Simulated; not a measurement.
# CaF2 (Fluorite, Fm-3m): optical mode 4 T2g to A1g single part against strain, fitted and tested on a withheld row

System: CaF2 (Fluorite, Fm-3m), 2 F and 1 Ca in the cell. From the study “CaF2 (Fluorite, Fm-3m) under biaxial strain in the (111) plane”.

Method: DFT LDA, scalar-relativistic, plane waves, PAW; PAW set soft_1. Settings shared by all rows: cutoff 420 eV, 8×8×8 k-mesh. These are harmonic frequencies at zero temperature: anharmonic shifts, linewidths and thermal expansion are left out. The PAW files were made for PBE; the program adapts parts of them to the functional of the run, but their partial waves stay those of PBE, an approximation that was not tested in this session. Only the zone centre was solved, so an instability at another wavevector cannot show here.

Without the LO-TO term; optical modes are counted from below at rest and tracked from member to member by their patterns, and modes that stay within 0.3 cm⁻¹ of each other stand once; the edges not held and the atoms are relaxed in each cell.

The table, with one value held back:

```csv
strain (%),optical mode 4 T2g to A1g single part (cm⁻¹)
-4,353.27
-3,349.25
-2,345.50
-1,?
0,338.81
1,335.97
2,333.34
3,331.06
4,329.08
```

**Question.** Choose a law, fit it, and give the withheld optical mode 4 T2g to A1g single part (strain = -1 %).

**Law.** A mode that keeps its pattern shifts smoothly with strain, linearly at first; a cubic holds the slope and its change. In symbols, ω = c0 + c1 x + c2 x² + c3 x³, x in %, with optical mode 4 T2g to A1g single part in cm⁻¹.

**Fit.** Least squares on 8 rows gives c0 = 338.836, c1 = -3.0404, c2 = 0.14631 and c3 = 0.0010221.

```csv
strain (%),computed,fit,computed − fit
-4,353.27,353.273,-0.003
-3,349.25,349.246,0.004
-2,345.50,345.494,0.006
0,338.81,338.836,-0.026
1,335.97,335.943,0.027
2,333.34,333.349,-0.009
3,331.06,331.059,0.001
4,329.08,329.081,-0.001
```

At zero strain the mode shifts by -3.04 cm⁻¹, or -0.897 %, for each percent of strain.

**Prediction.** At strain = -1 % the law predicts 342.022 cm⁻¹. The computed value is 342.04 cm⁻¹, 0.018 above the prediction (under 0.1 % of it). The row lies between fitted rows, so this is an interpolation. The miss is 1.3 times the rms residual of the fit, 0.014.

Wall times in the study that this comes from, which may hold more runs than are used here (LDA, CaF2, 3 atoms, k-mesh 8×8×8, cutoff 420 eV), all on 4 threads of Intel Xeon at 2.50GHz (Skylake/Cascade Lake), shared host:

| run | runs | wall time |
| --- | --- | --- |
| cell relaxation | 10 | 2.3 to 15 s each |
| DFPT phonons | 9 | 16 to 28 s each |

[Logs are printed without paths, hosts, clocks, repeated set-up lines and the standing remarks that a program may print on its own settings, such as how far it seeks lower states.]

[Hosts, paths, dates, database ids (printed as entryN), source tags and the programs' standing remarks are cut or masked in the printed files.]
